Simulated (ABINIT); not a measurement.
# MgO (Fm-3m): G0W0 in ABINIT against the plane-wave cutoff

How does the gap of MgO (Fm-3m) converge in the plane-wave cutoff?

Main program and level: ABINIT 10.8.3; PBE and many-body steps on it, plane waves.

## (1) Starting point

The structure is cubic, space group Fm-3m (No. 225). The conventional cell has a = 4.194 Å, b = 4.194 Å, c = 4.194 Å, α = 90.00°, β = 90.00°, γ = 90.00°. Nearest to Mg lie 6 O at 2.10 Å. Nearest to O lie 6 Mg at 2.10 Å. Farther neighbours and most contacts between anions are not listed.

The cell and positions are those that the Materials Project relaxed with its own functionals (PBE, PBE+U or r2SCAN), kept fixed.

## (2) Empty states on the mesh, 6×6×6 mesh, 351 bands

This step: ABINIT 10.8.3; DFT, PBE, plane waves, norm-conserving pseudopotentials.

The sums over transitions need many empty states on a uniform mesh; this step solves for them.

run.abi reads:

```
acell 3*1.0 Angstrom
rprim 
  -0.000000000000 2.097001392700 2.097001392700
  2.097001392700 0.000000000000 2.097001392700
  2.097001392700 2.097001392700 0.000000000000
ntypat 2
znucl 12 8
natom 2
typat 1 2
xred 
  0.000000000000 0.000000000000 0.000000000000
  0.500000000000 0.500000000000 0.500000000000
pp_dirpath "pseudos"
pseudos "Mg.upf, O.upf"
ecut 38
ngkpt 6 6 6
nshiftk 1
shiftk 0 0 0
kptopt 1
chksymbreak 0
irdden 1
istwfk *1
nband 351
prtvol 0
optdriver 6
gwr_task "HDIAGO"
paral_kgb 0
occopt 1
indata_prefix "in"
outdata_prefix "out"
tmpdata_prefix "tmp"
```

Started as:

```sh
OMP_NUM_THREADS=1 mpirun -n 8 abinit run.abi > log
```

Output:

```text
.Version 10.8.3 of ABINIT. v10.8.2 released Aug 2026.

 Symmetries : space group Fm -3 m (#225); Bravais cF (face-center cubic)
[... echo of the input left out ...]
== DATASET  1 ==================================================================
-   mpi_nproc: 8, omp_nthreads: 1 (-1 if OMP is not activated)

--- !DatasetInfo
iteration_state: {dtset: 1, }
dimensions: {natom: 2, nkpt: 16, mband: 351, nsppol: 1, nspinor: 1, nspden: 1, mpw: 1411, }
cutoff_energies: {ecut:  38.0, pawecutdg:  -1.0, }
[...]
Direct band gap semiconductor
 Fundamental gap:     4.895 (eV)
   VBM:     4.841 (eV) at k: [ 0.0000E+00,  0.0000E+00,  0.0000E+00]
   CBM:     9.736 (eV) at k: [ 0.0000E+00,  0.0000E+00,  0.0000E+00]
 Direct gap:         4.895 (eV) at k: [ 0.0000E+00,  0.0000E+00,  0.0000E+00]

== END DATASET(S) ==============================================================
================================================================================

 -outvars: echo values of variables after computation  --------
           etotal      0.0000000000E+00
            nband         351
             nkpt          16
          spgroup         225
 [... the other variables as echoed above ...]

 Calculation completed.
```

Run time: 4.2 s. Hardware: 8 MPI ranks of Intel Xeon 6975P-C (Granite Rapids), shared host; peak memory 0.91 GiB; 32 s of CPU time.

Numbers from this step:

```
gap                                                           : 4.895 eV
k of the valence top                                          : 0, 0, 0
k of the conduction bottom                                    : 0, 0, 0
least direct gap                                              : 4.895 eV
k points computed                                             : 16
lowest point of the top converged band, above the valence top : 385.1067 eV
```

On this mesh the gap is 4.895 eV.

The density comes from a self-consistent run that is not shown.

## (3) Empty states on the mesh, 6×6×6 mesh, 100 bands

Edit run.abi of step 2 so:

```diff
@@ -14,3 +14,3 @@
 pseudos "Mg.upf, O.upf"
-ecut 38
+ecut 23
 ngkpt 6 6 6
@@ -22,3 +22,3 @@
 istwfk *1
-nband 351
+nband 100
 prtvol 0
```

Output:

```text
[banner, memory and clock lines left out]
.Version 10.8.3 of ABINIT. v10.8.2 released Aug 2026.

 Symmetries : space group Fm -3 m (#225); Bravais cF (face-center cubic)
[... echo of the input left out ...]
== DATASET  1 ==================================================================
-   mpi_nproc: 8, omp_nthreads: 1 (-1 if OMP is not activated)

--- !DatasetInfo
iteration_state: {dtset: 1, }
dimensions: {natom: 2, nkpt: 16, mband: 100, nsppol: 1, nspinor: 1, nspden: 1, mpw: 662, }
cutoff_energies: {ecut:  23.0, pawecutdg:  -1.0, }
[...]
Integrated=    1.6000E+01

 === KS gaps after direct diagonalization ===
 Direct band gap semiconductor
 Fundamental gap:     4.659 (eV)
   VBM:     4.940 (eV) at k: [ 0.0000E+00,  0.0000E+00,  0.0000E+00]
   CBM:     9.598 (eV) at k: [ 0.0000E+00,  0.0000E+00,  0.0000E+00]
 Direct gap:         4.659 (eV) at k: [ 0.0000E+00,  0.0000E+00,  0.0000E+00]

== END DATASET(S) ==============================================================

 -outvars: echo values of variables after computation  --------
           etotal      0.0000000000E+00
            nband         100
             nkpt          16
          spgroup         225
 [... the other variables as echoed above ...]

 Calculation completed.
```

Wall time 1.9 s (8 MPI ranks); peak memory 0.09 GiB.

This step gave:

```
gap                                                           : 4.659 eV
k of the valence top                                          : 0, 0, 0
k of the conduction bottom                                    : 0, 0, 0
least direct gap                                              : 4.659 eV
k points computed                                             : 16
lowest point of the top converged band, above the valence top : 145.2040 eV
```

On this mesh the gap is 4.659 eV.

## (4) Empty states on the mesh, 6×6×6 mesh, 100 bands

Edit run.abi of step 3 so:

```diff
@@ -14,3 +14,3 @@
 pseudos "Mg.upf, O.upf"
-ecut 23
+ecut 30
 ngkpt 6 6 6
```

Output:

```text
[banner, memory and clock lines left out]
.Version 10.8.3 of ABINIT. v10.8.2 released Aug 2026.

 Symmetries : space group Fm -3 m (#225); Bravais cF (face-center cubic)
[... echo of the input left out ...]
== DATASET  1 ==================================================================
-   mpi_nproc: 8, omp_nthreads: 1 (-1 if OMP is not activated)

--- !DatasetInfo
iteration_state: {dtset: 1, }
dimensions: {natom: 2, nkpt: 16, mband: 100, nsppol: 1, nspinor: 1, nspden: 1, mpw: 1002, }
cutoff_energies: {ecut:  30.0, pawecutdg:  -1.0, }
[...]
Integrated=    1.6000E+01

 === KS gaps after direct diagonalization ===
 Direct band gap semiconductor
 Fundamental gap:     4.864 (eV)
   VBM:     4.862 (eV) at k: [ 0.0000E+00,  0.0000E+00,  0.0000E+00]
   CBM:     9.726 (eV) at k: [ 0.0000E+00,  0.0000E+00,  0.0000E+00]
 Direct gap:         4.864 (eV) at k: [ 0.0000E+00,  0.0000E+00,  0.0000E+00]

== END DATASET(S) ==============================================================

 -outvars: echo values of variables after computation  --------
           etotal      0.0000000000E+00
            nband         100
             nkpt          16
          spgroup         225
 [... the other variables as echoed above ...]

 Calculation completed.
```

The job ended after 2.6 s (8 MPI ranks; peak memory 0.13 GiB).

Numbers from this step:

* gap: 4.864 eV
* k of the valence top: 0, 0, 0
* k of the conduction bottom: 0, 0, 0
* least direct gap: 4.864 eV
* k points computed: 16
* lowest point of the top converged band, above the valence top: 145.2253 eV

On this mesh the gap is 4.864 eV.

## (5) Empty states on the mesh, 6×6×6 mesh, 100 bands

Edit run.abi of step 4 so:

```diff
@@ -14,3 +14,3 @@
 pseudos "Mg.upf, O.upf"
-ecut 30
+ecut 48
 ngkpt 6 6 6
```

Output:

```text
[banner, memory and clock lines left out]
.Version 10.8.3 of ABINIT. v10.8.2 released Aug 2026.

 Symmetries : space group Fm -3 m (#225); Bravais cF (face-center cubic)
[... echo of the input left out ...]
== DATASET  1 ==================================================================
-   mpi_nproc: 8, omp_nthreads: 1 (-1 if OMP is not activated)

--- !DatasetInfo
iteration_state: {dtset: 1, }
dimensions: {natom: 2, nkpt: 16, mband: 100, nsppol: 1, nspinor: 1, nspden: 1, mpw: 1994, }
cutoff_energies: {ecut:  48.0, pawecutdg:  -1.0, }
[...]
Integrated=    1.6000E+01

 === KS gaps after direct diagonalization ===
 Direct band gap semiconductor
 Fundamental gap:     4.895 (eV)
   VBM:     4.841 (eV) at k: [ 0.0000E+00,  0.0000E+00,  0.0000E+00]
   CBM:     9.736 (eV) at k: [ 0.0000E+00,  0.0000E+00,  0.0000E+00]
 Direct gap:         4.895 (eV) at k: [ 0.0000E+00,  0.0000E+00,  0.0000E+00]

== END DATASET(S) ==============================================================

 -outvars: echo values of variables after computation  --------
           etotal      0.0000000000E+00
            nband         100
             nkpt          16
          spgroup         225
 [... the other variables as echoed above ...]

 Calculation completed.
```

Wall time 7.9 s (8 MPI ranks); peak memory 2.2 GiB.

Numbers from this step:

```yaml
gap: 4.895 eV
k_of_the_valence_top: 0, 0, 0
k_of_the_conduction_bottom: 0, 0, 0
least_direct_gap: 4.895 eV
k_points_computed: 16
lowest_point_of_the_top_converged_band_above_the_valence_top: 144.9187 eV
```

On this mesh the gap is 4.895 eV.

## (6) Screening, 6×6×6 mesh, 92 bands, screening to 261.2 eV

The RPA dielectric matrix is built and inverted for each q.

This step: RPA screening on PBE, plane waves, norm-conserving pseudopotentials.

Edit run.abi of step 5 so:

```diff
@@ -14,3 +14,3 @@
 pseudos "Mg.upf, O.upf"
-ecut 48
+ecut 23
 ngkpt 6 6 6
@@ -20,10 +20,11 @@
 chksymbreak 0
-irdden 1
 istwfk *1
-nband 100
-prtvol 0
-optdriver 6
-gwr_task "HDIAGO"
-paral_kgb 0
 occopt 1
+irdwfk 1
+optdriver 3
+nband 92
+ecuteps 9.6
+inclvkb 2
+awtr 1
+symchi 1
 indata_prefix "in"
```

Output:

```text
.Version 10.8.3 of ABINIT. v10.8.2 released Aug 2026.

 Symmetries : space group Fm -3 m (#225); Bravais cF (face-center cubic)
[... echo of the input left out ...]
== DATASET  1 ==================================================================
-   mpi_nproc: 8, omp_nthreads: 1 (-1 if OMP is not activated)

--- !DatasetInfo
iteration_state: {dtset: 1, }
dimensions: {natom: 2, nkpt: 16, mband: 92, nsppol: 1, nspinor: 1, nspden: 1, mpw: 662, }
cutoff_energies: {ecut:  23.0, pawecutdg:  -1.0, }
electrons: {nelect:   1.60000000E+01, charge:   0.00000000E+00, occopt:   1.00000000E+00, tsmear:   1.00000000E-02, }

 SCREENING: Calculation of the susceptibility and dielectric matrices

 Based on a program developped by R.W. Godby, V. Olevano, G. Onida, and L. Reining.
 Incorporated in ABINIT by V. Olevano, G.-M. Rignanese, and M. Torrent.
.Using double precision arithmetic ; gwpc =  8

[... cell and pseudopotentials left out ...]
--------------------------------------------------------------------------------

 ==== K-mesh for the wavefunctions ====
 Number of points in the irreducible wedge :    16
[... list of points left out ...]
 Together with 48 symmetry operations and time-reversal symmetry
 yields   216 points in the full Brillouin Zone.

 ==== Q-mesh for the screening function ====
 Number of points in the irreducible wedge :    16
[... list of points left out ...]
 Together with 48 symmetry operations and time-reversal symmetry
 yields   216 points in the full Brillouin Zone.

 setmesh: FFT mesh size selected  =    20x   20x   20
          total number of points  =         8000

 vcoul_init : cutoff-mode = AUXILIARY_FUNCTION
 q-points for optical limit:   1
     1)      0.000010    0.000020    0.000030

- screening: taking advantage of time-reversal symmetry
- Maximum band index for partially occupied states nbvw = 8
- Remaining bands to be divided among processors   nbcw = 84
- Number of bands treated by each node ~10

 Number of electrons calculated from density =   16.0000; Expected =   16.0000
 average of density, n =  0.128557
 r_s =    1.2291
 omega_plasma =   34.5863 [eV]

 calculating chi0 at frequencies [eV] :
  1    0.000000E+00    0.000000E+00
  2    0.000000E+00    3.458631E+01

--------------------------------------------------------------------------------
  q-point number  1        q = ( 0.000000, 0.000000, 0.000000) [r.l.u.]
--------------------------------------------------------------------------------
[... chi0 elements left out ...]
 For q-point:  0.000010 0.000020 0.000030
  dielectric constant =   3.0648
  dielectric constant without local fields =   3.2896

  Average fulfillment of the sum rule on Im[epsilon] for q-point    1 :     71.39  [%]
[... wings left out ...]
  q-point number  2        q = ( 0.166667, 0.000000, 0.000000) [r.l.u.]
--------------------------------------------------------------------------------
[... chi0 elements left out ...]
  Average fulfillment of the sum rule on Im[epsilon] for q-point    2 :     86.90  [%]

 [... 14 further q-points ...]
```

It took 11 s on 8 MPI ranks; peak memory 0.96 GiB; 84 s of CPU time.

Numbers from this step:

```
ε∞ with local fields, on this mesh, along the program's q direction : 3.065
the same without local fields                                       : 3.290
plasma frequency                                                    : 34.59 eV
plane waves in the screening matrix                                 : 169
```

Local fields lower ε∞ by 7 %.

## (7) 23 Ha

This step: G0W0 on PBE, plane waves, norm-conserving pseudopotentials.

Edit run.abi of step 6 so:

```diff
@@ -23,8 +23,15 @@
 irdwfk 1
-optdriver 3
+optdriver 4
 nband 92
+gwcalctyp 0
+ecutsigx 23
+symsigma 1
+nkptgw 1
+kptgw 
+  0.0000000000 0.0000000000 0.0000000000
+bdgw 
+  6 12
 ecuteps 9.6
-inclvkb 2
-awtr 1
-symchi 1
+irdscr 1
+ppmodel 1
 indata_prefix "in"
```

Output:

```text
.Version 10.8.3 of ABINIT. v10.8.2 released Aug 2026.

 Symmetries : space group Fm -3 m (#225); Bravais cF (face-center cubic)
[... echo of the input left out ...]
== DATASET  1 ==================================================================
-   mpi_nproc: 8, omp_nthreads: 1 (-1 if OMP is not activated)

--- !DatasetInfo
iteration_state: {dtset: 1, }
dimensions: {natom: 2, nkpt: 16, mband: 92, nsppol: 1, nspinor: 1, nspden: 1, mpw: 662, }
cutoff_energies: {ecut:  23.0, pawecutdg:  -1.0, }
electrons: {nelect:   1.60000000E+01, charge:   0.00000000E+00, occopt:   1.00000000E+00, tsmear:   1.00000000E-02, }

 SIGMA: Calculation of the GW corrections

 Based on a program developped by R.W. Godby, V. Olevano, G. Onida, and L. Reining.
 Incorporated in ABINIT by V. Olevano, G.-M. Rignanese, and M. Torrent.
.Using double precision arithmetic ; gwpc =  8

[... cell and pseudopotentials left out ...]
--------------------------------------------------------------------------------

 ==== K-mesh for the wavefunctions ====
 Number of points in the irreducible wedge :    16
[... list of points left out ...]
 Together with 48 symmetry operations and time-reversal symmetry
 yields   216 points in the full Brillouin Zone.

 ==== Q-mesh for screening function ====
 Number of points in the irreducible wedge :    16
[... list of points left out ...]
 Together with 48 symmetry operations and time-reversal symmetry
 yields   216 points in the full Brillouin Zone.

 vcoul_init : cutoff-mode = AUXILIARY_FUNCTION
 q-points for optical limit:   1
     1)      0.000010    0.000020    0.000030
 setmesh: FFT mesh size selected  =    25x   25x   25
          total number of points  =        15625

 Number of electrons calculated from density =   16.0000; Expected =   16.0000
 average of density, n =  0.128557
 r_s =    1.2291
 omega_plasma =   34.5863 [eV]

 === KS Band Gaps ===
  >>>> For spin  1
   Minimum direct gap =   4.6585 [eV], located at k-point      :   0.0000  0.0000  0.0000
   Fundamental gap    =   4.6585 [eV], Top of valence bands at :   0.0000  0.0000  0.0000
                                       Bottom of conduction at :   0.0000  0.0000  0.0000
 SIGMA fundamental parameters:
 PLASMON POLE MODEL  1
 number of plane-waves for SigmaX                  645
 number of plane-waves for SigmaC and W            169
 number of plane-waves for wavefunctions           645
 number of bands                                    92
 number of independent spin polarizations            1
 number of spinorial components                      1
 number of k-points in IBZ                          16
 number of q-points in IBZ                          16
 number of symmetry operations                      48
 number of k-points in BZ                          216
 number of q-points in BZ                          216
 number of frequencies for dSigma/dE                 9
 frequency step for dSigma/dE [eV]                0.25
 number of omega for Sigma on real axis              0
 max omega for Sigma on real axis  [eV]           0.00
 zcut for avoiding poles [eV]                     0.10

 EPSILON^-1 parameters (SCR file):
 dimension of the eps^-1 matrix on file            169
 dimension of the eps^-1 matrix used               169
 number of plane-waves for wavefunctions           645
 number of bands                                    92
 number of q-points in IBZ                          16
 number of frequencies                               2
 number of real frequencies                          1
 number of imag frequencies                          1

 matrix elements of self-energy operator (all in [eV])

 Perturbative Calculation

--- !SelfEnergy_ee
iteration_state: {dtset: 1, }
kpoint     : [   0.000,    0.000,    0.000, ]
spin       : 1
KS_gap     :    4.659
QP_gap     :    6.930
Delta_QP_KS:    2.271
data: !SigmaeeData |
     Band     E0 <VxcDFT>   SigX SigC(E0)      Z dSigC/dE  Sig(E)    E-E0       E
        6   4.939 -20.071 -25.478   3.773   0.809  -0.237 -21.392  -1.321   3.618
        7   4.939 -20.071 -25.478   3.773   0.809  -0.237 -21.392  -1.321   3.618
        8   4.940 -20.071 -25.478   3.773   0.809  -0.237 -21.392  -1.321   3.618
        9   9.598 -13.500  -8.900  -3.489   0.856  -0.169 -12.550   0.950  10.548
       10  20.912  -9.673  -3.746  -4.629   0.864  -0.157  -8.551   1.122  22.034
       11  20.912  -9.673  -3.746  -4.629   0.864  -0.157  -8.551   1.122  22.034
       12  20.912  -9.673  -3.746  -4.629   0.864  -0.157  -8.551   1.122  22.034

== END DATASET(S) ==============================================================
================================================================================

 -outvars: echo values of variables after computation  --------
           etotal      0.0000000000E+00
            nband          92
             nkpt          16
          spgroup         225
 [... the other variables as echoed above ...]

 Calculation completed.
```

Run time: 2.7 s. Hardware: 8 MPI ranks; peak memory 0.13 GiB.

Numbers from this step:

```yaml
g0w0_gap_on_the_points_computed: 6.93 eV
starting_gap_on_the_mesh: 4.659 eV
k_of_the_valence_top: 0, 0, 0
k_of_the_conduction_bottom: 0, 0, 0
z_at_the_valence_top: 0.809
z_at_the_conduction_bottom: 0.856
least_direct_g0w0_gap_on_the_computed_points: 6.93 eV
```

[end of part 1 of 2]

[Paths, hosts, dates, memory and timing lines, banners, echoed tables and standing remarks are left out of the program output.]

[Logs are printed without paths, hosts, clocks, repeated set-up lines and the standing remarks that a program may print on its own settings, such as how far it seeks lower states.]

[Runs of the session that timed out or met a known fault of the program may be left out.]

[Hosts, paths, dates, database ids (printed as entryN), source tags and the programs' standing remarks are cut or masked in the printed files.]

[G0W0 gaps are taken among the corrected bands and points alone; a level outside them can change the order at an edge.]

[Where the unnamed code stands beside ABINIT at settings called matched, ABINIT's density can come from a denser mesh and the files from another edition; pairs whose starting gaps differed by over 0.03 eV were left out, so agreement reads better than it is.]
